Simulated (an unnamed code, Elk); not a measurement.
# SnS2 (model structure): second-harmonic generation and kin

Aim: the second-order susceptibility of SnS2 (model structure), which has no centre of inversion. The cell was made here by substitution or stacking, whether or not such a phase is known. The cell is first relaxed with the unnamed code.

Method: DFT, PBE, all-electron APW+lo, Dirac cores, scalar-relativistic bands, independent-particle optical response without local fields, in Elk 11.2.3 (patched build).

## 1. Set-up

The cell holds 3 atoms: 1 Sn and 2 S. Cell: a = 3.668 Å, b = 3.668 Å, c = 29.711 Å, α = 90.0°, β = 90.0°, γ = 90.0°. All Ge replaced by Sn in a single layer of GeS2. Vacuum lies along c. The height across the vacuum is the one that the program set for its solve, not the one typed.

## 2. Relaxation

Spectra hang on bond lengths, so the cell is first brought to its minimum.

This step: DFT, PBE, plane-wave PAW, default files, scalar-relativistic, relaxation (unnamed code).

File input.yaml:

```yaml
crystal:
  lattice:
    - [3.66805766, 0.0, 0.0]
    - [0.0, 3.66805766, 0.0]
    - [0.0, 0.0, 18.80997154]
  atoms:
    - { symbol: Sn, position: [0.0, 0.5, 0.5] }
    - { symbol: S, position: [0.0, 0.0, 0.57856416] }
    - { symbol: S, position: [0.5, 0.5, 0.42143584] }
  periodic: [true, true, false]
kpoints:
  mp_grid: { grid: [6, 6, 1] }
scf:
  occupations: { method: fermi_dirac, width: 0.05 }
hamiltonian:
  xc: pbe
output:
  forces: true
  stress: true
relax:
  f_tol: 0.02
  max_steps: 50
  cell: {}
```

The run is started by

```sh
> dft run input.yaml --threads 4 --pin off --max-ram 8192MiB --backend cpu --events-out ev --progress --plain --runs-dir out
```

Numbers of over 12 decimals in the logs are rounded to 6 here.

Log:

```text
[...]
F+E_penalty+E_count = -7829.22530515 eV   max|allowed force component| = 3.789e-3 eV/Å   (the final SCF, on the basis selected at the relaxed cell)
  cell:  # Å, volume = 425.4664 Å³
    - [3.784189, 0.0, 0]
    - [0.0, 3.784189, 0.0]
    - [0, 0.0, 29.711158]
  atoms:
    - { symbol: Sn, position: [0, 0.500000, 0.316547] }
    - { symbol: S, position: [0, 0.0, 0.368333] }
    - { symbol: S, position: [0.500000, 0.500000, 0.264762] }
[key lines of the parts left out:]
SCF converged after 6 iterations
Free energy (F): -7829.225305 eV
Fermi energy:    -5.374577 eV
P = ½ c Tr σ = 0.0361 N/m
```

Run time: 6.8 s. Hardware: 4 threads of Arm Neoverse V2, shared host; peak memory 0.58 GiB; 24 s of CPU time.

With the open boundary the program solves in a cell lengthened to 29.7 Å along the normal; volumes below are of that cell.

Relaxation path:

```
step  energy less that of the first step (eV)  largest force component (eV/Å)  volume (Å³)
   1                                   0.0000                          1.2809       399.75
   2                                  -0.1517                          0.2414       411.08
   3                                  -0.1694                          0.0299       421.25
   4                                  -0.1707                          0.0049       425.47
  5*                                  -0.1719                          0.0038       425.47
```

Relaxation steps marked * repeat the geometry before them on a plane-wave basis chosen anew for their cell, so energy and pressure can jump there.

Forces are held to the 8 operations that the run works with; a distortion that breaks them can't arise in this run.

```
cell as run  before  after  change
      a (Å)   3.668  3.784  +3.2 %
      b (Å)   3.668  3.784  +3.2 %
```

The atoms that moved most (Å, along periodic axes as changes of fractional coordinates times the final cell, across vacuum about the mean position):

```csv
atom,dx,dy,dz,length
S2,0.000,0.000,0.061,0.061
S3,0.000,0.000,-0.061,0.061
```

Final coordinates:

```xyz
3
Lattice="3.7842 0.0000 0.0000 0.0000 3.7842 0.0000 0.0000 0.0000 29.7112" Properties=species:S:1:pos:R:3
Sn    0.0000    1.8921    9.4050
S     0.0000    0.0000   10.9436
S     1.8921    1.8921    7.8664
```

The relaxation ends with a largest force component of 0.0038 eV/Å.

## 3. Ground state

The self-consistent density comes first; it also tells whether there is a gap, which decides the occupations and the need for a Drude term.

This step: DFT, PBE, all-electron APW+lo, Dirac cores, scalar-relativistic bands, ground state (Elk 11.2.3 (patched build)).

The cell differs from the one that the last finished run ended in (c 29.711 → 18.810 Å).

File elk.in:

```
tasks
  0
  120

xctype
  20

nempty
  30

lorbcnd
  .true.

rgkmax
  7.0

swidth
  0.0018375

maxscl
  100

epsengy
  1e-05

sppath
  './'

avec
  7.151081544201 0.000000000000 0.000000000000
  0.000000000000 7.151081544201 0.000000000000
  0.000000000000 0.000000000000 35.545694622605

atoms
  2
  'Sn.in'
  1
  0.000000000000 0.500000000000 0.500000000000   0.000 0.000 0.000
  'S.in'
  2
  1.000000000000 0.000000000000 0.581797227300   0.000 0.000 0.000
  0.500000000000 0.500000000000 0.418202772700   0.000 0.000 0.000

ngridk
  15 15 1
```

The run is started by

```sh
> OMP_NUM_THREADS=4 elk
```

Log:

```text
┌─────────────────────────┐
│ Elk code version 11.2.3 │
└─────────────────────────┘

All units are atomic (Hartree, Bohr, etc.)

┌─────────────────────────────────────────────────┐
│ Ground-state run starting from atomic densities │
└─────────────────────────────────────────────────┘

Lattice vectors :
   7.151081544       0.000000000       0.000000000
   0.000000000       7.151081544       0.000000000
   0.000000000       0.000000000       35.54569462

Reciprocal lattice vectors :
  0.8786342693       0.000000000       0.000000000
[...]
atom 2                    :    14.14700477     (  0.1459793568E-03)
 total in muffin-tins        :    76.12848154
 total calculated charge     :    81.99964476
 total charge                :    82.00000000
 error                       :   0.3552379980E-03

┌──────────────────────────────┐
│ Self-consistent loop stopped │
└──────────────────────────────┘

Warning : core states of species 1 leak from the muffin-tin :   0.1449525767E-03

Warning : core states of species 2 leak from the muffin-tin :   0.1459793568E-03

Warning : the occupied levels lie far from the species files' linearisation energy :   0.3763772254

Wrote STATE.OUT
[key lines of the parts left out:]
total energy                :     -6977.5035395067
```

This step gave:

- total energy: -6978 Ha
- Fermi energy: -2.660 eV
- DOS at the Fermi level: 7.47e-7 states/eV/cell
- gap on the k-mesh: 1.448 eV
- direct gap on the mesh: 1.715 eV

There is a gap, 1.45 eV on this mesh (points off the mesh can give less).

## 4. Independent particles

The spectrum is a sum over vertical transitions between filled and empty bands at the fixed density, so many empty bands are needed.

This step: DFT, PBE, all-electron APW+lo, Dirac cores, scalar-relativistic bands, independent-particle optical response without local fields (Elk 11.2.3 (patched build)).

elk.in, as its differences from that of step 3:

```diff
@@ -1,4 +1,7 @@
 tasks
-  0
-  120
+  121
+
+optcomp
+  1 1
+  3 3
 
@@ -17,9 +20,7 @@
 swidth
-  0.0018375
+  0.0036749
 
-maxscl
-  100
-
-epsengy
-  1e-05
+wplot
+  400 100 0
+  0.0 0.55124
```

The run is started by

```sh
> OMP_NUM_THREADS=4 elk
```

Log:

```text
┌─────────────────────────────────┐
│ Elk code version 11.2.3 started │
└─────────────────────────────────┘

Info(readinput): the functional depends on the density's gradient
 muffin-tin radial points multiplied by    2.00000
 (not where nrmtscf is given)

┌────────────────────┐
│ Current task : 121 │
└────────────────────┘
Info(checkmt): changed muffin-tin radius of species 1 (Sn) from   2.6000 to   2.4692
Info(checkmt): changed muffin-tin radius of species 2 (S) from   2.2000 to   2.0893

Info(findsymcrys): atomic basis shift (lattice) :
   0.000000000      0.5000000000      0.5000000000
See GEOMETRY.OUT for new atomic positions

Info(dielectric):
 dielectric tensor written to EPSILON_ij.OUT
 optical conductivity written to SIGMA_ij.OUT
 for components
  i = 1, j = 1
  i = 3, j = 3

┌──────────────────┐
│ Elk code stopped │
└──────────────────┘
```

Numbers from this step:

* static polarisability along x: 2.470 Å
* strongest absorbance peak: 4.964 eV
* peak absorbance: 13.89 %

The absorbance of the free sheet, E ∥ x has structure finer than the step of the table below, so its rows give means over 0.25 eV, whole bins alone (the curve runs from 0 to 15.0 eV). Peaks (eV: height): 4.088: 12.7, 4.388: 11.7, 4.950: 13.9, 6.562: 11.9, 7.987: 13.1, 9.150: 11.1, 10.875: 9.42.

Values under the direct gap are tails of Lorentzian lines. The absorbance of the free sheet, E ∥ x by photon energy; means over each step:

| photon energy (eV) | absorbance of the free sheet, E ∥ x (%) |
| --- | --- |
| 0.25 | 0.00117 |
| 0.50 | 0.00466 |
| 0.75 | 0.0114 |
| 1.00 | 0.0238 |
| 1.25 | 0.0505 |
| 1.50 | 0.143 |
| 1.75 | 0.608 |
| 2.00 | 1.13 |
| 2.25 | 0.929 |
| 2.50 | 0.505 |
| 2.75 | 0.616 |
| 3.00 | 0.852 |
| 3.25 | 1.42 |
| 3.50 | 1.97 |
| 3.75 | 5.35 |
| 4.00 | 11.0 |
| 4.25 | 10.3 |
| 4.50 | 8.66 |
| 4.75 | 9.69 |
| 5.00 | 13.4 |
| 5.25 | 10.8 |
| 5.50 | 10.8 |
| 5.75 | 9.29 |
| 6.00 | 6.57 |
| 6.25 | 8.14 |
| 6.50 | 10.9 |
| 6.75 | 10.7 |
| 7.00 | 10.0 |
| 7.25 | 10.4 |
| 7.50 | 11.2 |
| 7.75 | 11.4 |
| 8.00 | 12.6 |
| 8.25 | 11.5 |
| 8.50 | 9.15 |
| 8.75 | 7.51 |
| 9.00 | 9.51 |
| 9.25 | 9.90 |
| 9.50 | 7.76 |
| 9.75 | 6.88 |
| 10.00 | 6.19 |
| 10.25 | 5.80 |
| 10.50 | 6.99 |
| 10.75 | 8.56 |
| 11.00 | 8.48 |
| 11.25 | 7.40 |
| 11.50 | 6.07 |
| 11.75 | 4.79 |
| 12.00 | 4.05 |
| 12.25 | 3.52 |
| 12.50 | 3.31 |
| 12.75 | 2.85 |
| 13.00 | 3.19 |
| 13.25 | 3.10 |
| 13.50 | 2.99 |
| 13.75 | 2.99 |
| 14.00 | 2.98 |
| 14.25 | 2.63 |
| 14.50 | 2.82 |
| 14.75 | 2.70 |

## 5. Second-harmonic generation

χ(2) couples two photons to one and vanishes in a crystal with a centre of inversion.

This step: DFT, PBE, all-electron APW+lo, Dirac cores, scalar-relativistic bands, independent-particle second-harmonic generation (Elk 11.2.3 (patched build)).

elk.in, as its differences from that of step 4:

```diff
@@ -1,7 +1,7 @@
 tasks
-  121
+  125
 
 optcomp
-  1 1
-  3 3
+  1 1 3
+  3 1 1
 
@@ -20,7 +20,7 @@
 swidth
-  0.0036749
+  0.0018375
 
 wplot
-  400 100 0
-  0.0 0.55124
+  240 100 0
+  0.0 0.2205
```

The run is started by

```sh
> OMP_NUM_THREADS=4 elk
```

Log:

```text
┌─────────────────────────────────┐
│ Elk code version 11.2.3 started │
└─────────────────────────────────┘

Info(readinput): the functional depends on the density's gradient
 muffin-tin radial points multiplied by    2.00000
 (not where nrmtscf is given)

Info(elk): several copies of Elk may be running in this path
(this could be intentional, or result from a previous crash,
 or arise from an incorrect MPI compilation)

┌────────────────────┐
│ Current task : 125 │
└────────────────────┘
Info(checkmt): changed muffin-tin radius of species 1 (Sn) from   2.6000 to   2.4692
[...]
Info(findsymcrys): atomic basis shift (lattice) :
   0.000000000      0.5000000000      0.5000000000
See GEOMETRY.OUT for new atomic positions

Info(nonlinopt):
 Following the convention in Phys. Rev. B 48, 11705 (1993) and
 Phys. Rev. B 53, 10751 (1996), the second-order response
 functions χ_II(-2ω;ω,ω), η_II(-2ω;ω,ω) and i/2ω σ_II(-2ω;ω,ω)
 were written to the files CHI_II_2WWW_abc.OUT,
 ETA_II_2WWW_abc.OUT and SIGMA_II_2WWW_abc.OUT, respectively

 The total second-order response function χ(-2ω;ω,ω) was
 written to the file CHI_2WWW_abc.OUT

 This was done for Cartesian components :
  a = 1, b = 1, c = 3
  a = 3, b = 1, c = 1

┌──────────────────┐
│ Elk code stopped │
└──────────────────┘
```

Read-outs, printed or worked out from the files:

* largest chi(2) component at low energy: 22.98 nm pm/V
* largest chi(2) at a resonance: 596.0 nm pm/V

|χ(2)(−2ω;ω,ω)| against pump photon energy; values in nm pm/V:

```
pump photon energy (eV)   xxz   zxx
                   0.25  22.0  23.1
                   0.50  20.5  23.2
                   0.75  12.0  20.0
                   1.00  95.7  64.2
                   1.25  96.5   125
                   1.50   126   289
                   1.75   231   230
                   2.00   217   213
                   2.25   333   158
                   2.50   194   158
                   2.75   266   158
                   3.00   231   202
                   3.25   302   187
                   3.50   129   234
                   3.75  65.5   291
                   4.00  90.7   516
                   4.25  1.01   155
                   4.50   128  49.5
                   4.75   196   120
                   5.00   187   103
                   5.25  93.9  34.6
                   5.50   245  52.2
                   5.75  83.3  33.7
```

## 6. Outcome

| Property | Result |
| --- | --- |
| static polarisability along x | 2.47 Å |
| strongest absorbance peak | 4.96 eV |
| peak absorbance | 13.9 % |
| largest chi(2) component at low energy (second-harmonic generation, zxx) | 23.0 nm pm/V |

**Reading.** The largest component at low energy is 23.0 nm pm/V; the highest resonance of the components run reaches 596 nm pm/V on the program's fine grid, a height that hangs on mesh and broadening. Excitons and phonon-assisted transitions are missing, and so are local fields; PBE gaps are as a rule too small, which pulls the onset down and the polarisability up. Spin-orbit coupling is left out although heavy atoms are present. The sum runs over mesh points, so small or evenly spaced maxima can still be ripples of the mesh. In the base run the cell is 18.8 Å high, and the in-plane polarisability is (ε − 1) times that height over 4π; a run in another cell uses its own height. These are independent-particle sums without local fields or excitons, and a gap that is too small makes χ(2) too large. The scripts print values over the cell's volume; the tables give them times the cell height, 1.88 nm. Besides steps told in other documents, this task had 3 steps that ran out of time; those not told in a step above aren't shown.

[Machine, clock and banner lines and Python warnings are left out of the logs.]

[Logs are printed without paths, hosts, clocks, repeated set-up lines and the standing remarks that a program may print on its own settings, such as how far it seeks lower states.]

[Hosts, paths, dates, database ids (printed as entryN), source tags and the programs' standing remarks are cut or masked in the printed files.]
